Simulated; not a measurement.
# Charge state +1 of Bi_Zn in ZnO (P6_3mc), part 2 of 2

How does the lattice of ZnO (P6_3mc) respond to Bi_Zn at charge +1, and which states lie at the filling edge? The model is a cell of 72 host atoms with 1 Zn taken out and 1 Bi put in.

Plane-wave PAW DFT, r2SCAN; relaxation and single points of a defect supercell at fixed charge in a uniform background.

So far: Set-up; Geometry, r2SCAN.

## (3) Levels and charges at this geometry

Level of this step: plane-wave PAW DFT, r2SCAN; single point of a charged defect supercell on the structure relaxed with r2SCAN; PAW set soft_1.

Defect states can disperse in a cell of this size, so the energy is taken again at a 2×2×2 shifted mesh, on the relaxed structure. This run also reports how far each state near the gap is spread.

The sampling is now a 2×2×2 shifted mesh.

qp1.point/input.yaml reads:

```yaml
crystal:
  checkpoint: "../qp1.relax.run"
  host: checkpoint
total_charge: 1
basis:
  ecutwfc: 500
  xc_grid: 2
hamiltonian:
  xc: r2scan
  pseudopotentials: { kind: paw, paw: { folder: soft_1 } }
kpoints:
  mp_grid: { grid: [2, 2, 2], shift: [0.5, 0.5, 0.5] }
scf:
  occupations: { method: fermi_dirac, width: 0.01 }
  max_iter: 60
output:
  forces: true
  eigenvalues: true
  charged_corrections:
    epsilon: [5.3, 5.3, 5.34]
    static_epsilon: [10.07, 10.07, 10.93]
    defect_position: [0.444444, 0.555556, 0.500209]
  eigenstates: { localisation: true }
  populations: true
  band_densities: [{ bands: [v1, v1] }, { bands: [c1, c1] }]
  write_density: true
  write_potential: true
  volumetric_format: npy
  elf: true
checkpoint:
  read: "../qp1.relax.run"
  write: "../qp1.point.run"
  compress: false
  write_wavefunctions: false
  write_every: 100000
```

Launch:

```console
$ dft run input.yaml --threads 4 --pin off --max-ram 15073MiB --backend cpu --events-out ev --progress --plain --runs-dir out
```

Numbers of over 12 decimals in the logs are rounded to 6 here.

The program printed:

```text
[...]
crystal.checkpoint: the structure is that of <dir>, a `relax` run, at its step 7: its result, under r2scan at a charge of 1 e; 72 atoms read, 0 with a starting moment; crystal.structure_sha256 for this input is
[...]
Crystal: 72 atoms, lattice volume = 850.248 Å³
Basis set: ecut = 500 eV, 21561 PW (Γ), exchange–correlation on 144×144×160 points (8 copies of the dense FFT grid, shifted against one another)
Bands: 397, of which v1, the nominal top of the filled ones, is band 325 counted from 1 (324 counted from 0)
Symmetry: 1 space group operations
[...]
k-points: 4 of 8 (time reversal used)
[...]
Stability of the state it starts from, as read at its close in the unpolarized treatment: not read negative (Ritz values of 1 − χ₀K, real part plus size of imaginary part, from 1.0 to 1.2, by its mixing steps under no symmetry)
[...]
SCF iter   8: F=-149311.521068 eV  HF=-149311.521068 eV  |F-HF|=1.78e-9  |Δ(HF+E_count)|=   8.06e-9  Δρ=1.15e-6  dr2=1.19e-8  dr2_τ=6.23e-10  ethr=1.54e-11  ⟨swp⟩=8.0  Hψ=9242  notcnv=0
SCF 1 converged in 8 iterations: F = -149311.521068 eV  dr2 = 1.19e-8
[...]
SCF converged after 8 iterations
Free energy (F): -149311.521068 eV
[...]
Internal energy: -149311.521068 eV  (E = F + TS)
E sigma→0 (E₀):  -149311.521068 eV
Fermi energy:    8.376616 eV
[...]
--- Forces (eV/Å), atoms counted from 1 ---
  atom   1  Zn    -0.01096931     0.00154656     0.00363553
  atom   2  Zn     0.00849123    -0.00995305     0.00953957
  [... 3 atoms left out ...]
  atom   6  Zn    -0.00736990    -0.02228332     0.00396040
  [... 4 atoms left out ...]
  atom  11  O      0.04652901     0.01234231     0.01971874
  [... 2 atoms left out ...]
  atom  14  Zn    -0.00548771    -0.00361845     0.00452248
  [... 15 atoms left out ...]
  atom  30  Zn     0.01181299    -0.01794344     0.01582915
  [... 4 atoms left out ...]
  atom  35  O     -0.04563865     0.02094920     0.02157909
  atom  36  O     -0.00283090    -0.00362578     0.00153718
  [... 1 atom left out ...]
  atom  38  Bi    -0.00496139     0.00730371    -0.02079796
  [... 1 atom left out ...]
  atom  40  O      0.01680603    -0.00506865    -0.04812696
  [... 2 atoms left out ...]
  atom  43  O      0.01521336    -0.04714288     0.02687965
  [... 26 atoms left out ...]
  atom  70  Zn     0.01548268     0.01538290     0.00322677
  [... 2 atoms left out ...]
  max |Σ_I F_I| component: 2.93e-2 eV/Å
[...]
F Makov-Payne    = n/a  (the rows are of the electrons' constant alone; dft place-levels tells what screens the charge)
[...]
--- Band table (eV) ---
[...]
[... further k-points left out ...]
--- Löwdin populations: 72 sites ---
  site symbol       q [e]
     0     Zn     10.5109
     1     Zn     10.5133
  [... 3 atoms left out ...]
     5     Zn     10.5126
  [... 4 atoms left out ...]
    10      O      7.1392
  [... 2 atoms left out ...]
    13     Zn     10.5124
  [... 15 atoms left out ...]
    29     Zn     10.5125
  [... 4 atoms left out ...]
    34      O      7.1419
    35      O      7.3040
  [... 1 atom left out ...]
    37     Bi     13.6146
  [... 1 atom left out ...]
    39      O      7.1680
  [... 2 atoms left out ...]
    42      O      7.1393
  [... 26 atoms left out ...]
    69     Zn     10.5127
  [... 2 atoms left out ...]
  spilling = 0.009012 (of n_electrons = 650.000000)
--- Band densities, each state counted as filled ---
  window                                       electrons  max residual (eV)  cut levels
  bands: [v1, v1]                               2.000000             1.7e-9           0
  bands: [c1, c1]                               2.000000             1.9e-4           0
```

Run time: 4.1 min. Hardware: 4 threads of Arm Neoverse V1, shared host; peak memory 7.5 GiB.

Reading the cycles: dr2 is the Hartree energy of the density residual (eV), the measure of convergence; HF is the Harris–Foulkes estimate of the energy, which meets the free energy F at convergence.

Under r2SCAN at a 2×2×2 shifted mesh the largest force component on this structure is 0.05 eV/Å.

States next to the filling edge at the first k-point, on the run's own zero (eigenstates.tsv). The participation number counts the atoms that a state is spread over, of 72; bands count from 0.

```csv
spin,band,energy (eV),occupation,participation,largest share on,share
both,319,6.835,2.00,47.4,O63,0.04
both,320,6.848,2.00,52.9,O15,0.04
both,321,6.855,2.00,53.1,O44,0.04
both,322,6.984,2.00,56.4,O56,0.03
both,323,7.070,2.00,52.2,O55,0.03
both,324,7.306,2.00,9.4,O40,0.17
both,325,9.911,0.00,66.9,Bi38,0.03
both,326,10.553,0.00,39.5,Bi38,0.09
both,327,10.647,0.00,38.6,Bi38,0.10
both,328,11.171,0.00,55.3,Zn2,0.03
both,329,11.255,0.00,17.6,Bi38,0.19
```

Under r2SCAN at the first k-point of a 2×2×2 shifted mesh, the highest filled state is spread over 9 of 72 atoms, and the lowest empty one, 2.61 eV above it, is spread over 67 of 72 atoms.

Valence electrons by atom (Löwdin), nearest atoms first, with the excess over far atoms of the same element, which can also hold differences between inequivalent host sites (the log counts sites from 0):

```csv
atom,distance from the centre (Å),electrons,excess
Bi38,0.04,13.615,-
O11,2.17,7.139,-0.174
O43,2.18,7.139,-0.174
O35,2.18,7.142,-0.171
O40,2.30,7.168,-0.145
O36,3.18,7.304,-0.009
Zn6,3.29,10.513,-0.001
Zn30,3.30,10.513,-0.001
```

Smooth density of the highest filled band in the ac plane at fractional y = 0.556, through the centre, with atoms of Zn and O and Bi within 0.45 Å of it.

Ten steps, logarithmic in the rise over the least value, from '0' (-0.03 Å⁻³) to '9' (0.49 Å⁻³), each cell a mean:
```
444444444444444444444444444
444444444444444444444444444
444444444444444444444444444
444444444444444444444444444
444444444456654444444444444
444444444458974444444444444
444444444448964444444444444
444444444459974444444444444
444444444445654444444444444
444444444444444444444444444
444444444565455544444444444
445544444553045444444544444
444444444455455444444444444
444444444455654444444444444
444444444444544444444444444
444444444444444444444444444
444444444444444444444444444
444444444444444444444444444
444444444445544444444444444
444544444445544444444544444
444444444444544444444444444
444444444444444444444444444
444444444444444444444444444
444444444444544444444444444
```
Columns run along a (9.7 Å), rows up along c (10.4 Å). Atoms in or near the plane, at fractional coordinates: Zn at (0.11, 0.00), O at (0.11, 0.19), Zn at (0.11, 0.50), O at (0.11, 0.69), Zn at (0.44, 0.00), O at (0.45, 0.19), Bi at (0.45, 0.50), O at (0.44, 0.72), Zn at (0.78, 0.00), O at (0.78, 0.19), Zn at (0.79, 0.50), O at (0.78, 0.69).

Smooth density of the lowest empty band in the ac plane at fractional y = 0.556, through the centre, with atoms of Zn and O and Bi within 0.45 Å of it.

Ten steps, logarithmic in the rise over the least value, from '0' (0.04 × 1e-2 Å⁻³) to '9' (4.35 × 1e-2 Å⁻³), each cell a mean:
```
223322111223422110122422111
133332111123332100123332100
234433211112221111234432111
333333332100001223333333333
321123333114430233322123444
203421332158972133213411344
048850222259973122137861243
058850122136752122037972133
125520222101111222114641233
321122222333333333221123333
332233323454445433332234433
314513212454345422222632322
113312101344444311112421100
123322110245543101112332100
123322110123432011112332111
222222222112211121112223333
321112333211111233211112344
212211333200001233201211344
047740233136652233126762233
058861232148973132137973122
025630232115540132115640122
210112233210002233221012333
332223323332223322332123333
324523212224533211223533322
```
Columns run along a (9.7 Å), rows up along c (10.4 Å). Atoms in or near the plane, at fractional coordinates: Zn at (0.11, 0.00), O at (0.11, 0.19), Zn at (0.11, 0.50), O at (0.11, 0.69), Zn at (0.44, 0.00), O at (0.45, 0.19), Bi at (0.45, 0.50), O at (0.44, 0.72), Zn at (0.78, 0.00), O at (0.78, 0.19), Zn at (0.79, 0.50), O at (0.78, 0.69).

Electrostatic potential energy in the ac plane at fractional y = 0.556, through the centre, with atoms of Zn and O and Bi within 0.45 Å of it. With pseudopotentials it is smooth inside the atoms' cores, unlike the true potential.

Ten even steps from '0' (-50 eV) to '9' (12 eV), each cell a mean:
```
840027999840026999851026999
975579999986579999986568999
999999999999999999999999999
999999999999999999999999999
999999999999999999999999999
998899888984469988998899888
974359999962248999974359988
973248999985469999963248999
996579999998899999996579999
998899999876568999998889999
852258999731125899973237999
720017998620003799840005999
830027999730014899951016999
975579999864357999986568999
999999999998889999999999999
999999999999999999999999999
999999999999999999999999999
998899988998789988999899988
974359988973358988984358988
963249999973248999973248999
986579999997689999996579999
998889999998889999998889999
963258999963248999973247999
830016999830016999840015999
```
Columns run along a (9.7 Å; values clipped at the 3rd and 97th percentile), rows up along c (10.4 Å). Atoms in or near the plane, at fractional coordinates: Zn at (0.11, 0.00), O at (0.11, 0.19), Zn at (0.11, 0.50), O at (0.11, 0.69), Zn at (0.44, 0.00), O at (0.45, 0.19), Bi at (0.45, 0.50), O at (0.44, 0.72), Zn at (0.78, 0.00), O at (0.78, 0.19), Zn at (0.79, 0.50), O at (0.78, 0.69).

## (4) Results

```json
{
 "charge": "+1",
 "total moment": "none, the run has no spin polarisation",
 "energy gained in the first finished relaxation of this state as set up": "3.30 eV, from the randomly displaced start",
 "largest displacement from the ideal sites": "0.33 Å",
 "neighbours of Bi38": "O 2.19, O 2.19, O 2.19, O 2.26, O 3.23, Zn 3.30, Zn 3.30, Zn 3.30, Zn 3.30, Zn 3.31, Zn 3.31, Zn 3.31, Zn 3.32, Zn 3.32 Å",
 "move of Bi38 off its site": "0.05 Å",
 "highest filled state at the first k-point": "spread over 9 of 72 atoms",
 "lowest empty state at the first k-point": "2.61 eV above it, spread over 67 of 72 atoms"
}
```

**Reading.** At charge +1 the cell relaxes by 3.30 eV from its start (a figure that depends in part on that start) in its first finished relaxation; after the last one (r2SCAN) atoms stand up to 0.33 Å from the ideal sites; at the first k-point the highest filled state is spread over 9 of 72 atoms and the lowest empty one lies 2.61 eV above it. The energy fell by 3.296 eV from the randomly displaced start; against the sites as typed, O40 ends farthest off, by 0.33 Å, once the mean shift is taken out. Keep in mind: r2SCAN makes the gap too small and tends to spread out bound carriers; spin–orbit coupling, which can matter with heavy atoms, is left out.

[Logs are printed without paths, hosts, clocks, repeated set-up lines and the standing remarks that a program may print on its own settings, such as how far it seeks lower states.]

[Hosts, paths, dates, database ids (printed as entryN), source tags and the programs' standing remarks are cut or masked in the printed files.]

[A defect's name tells the site on which it was built; relaxed atoms can leave that site.]

[For some hosts the program warned that the k-mesh of the response run may be too coarse for force constants and the static dielectric constant; such warnings are not shown here.]
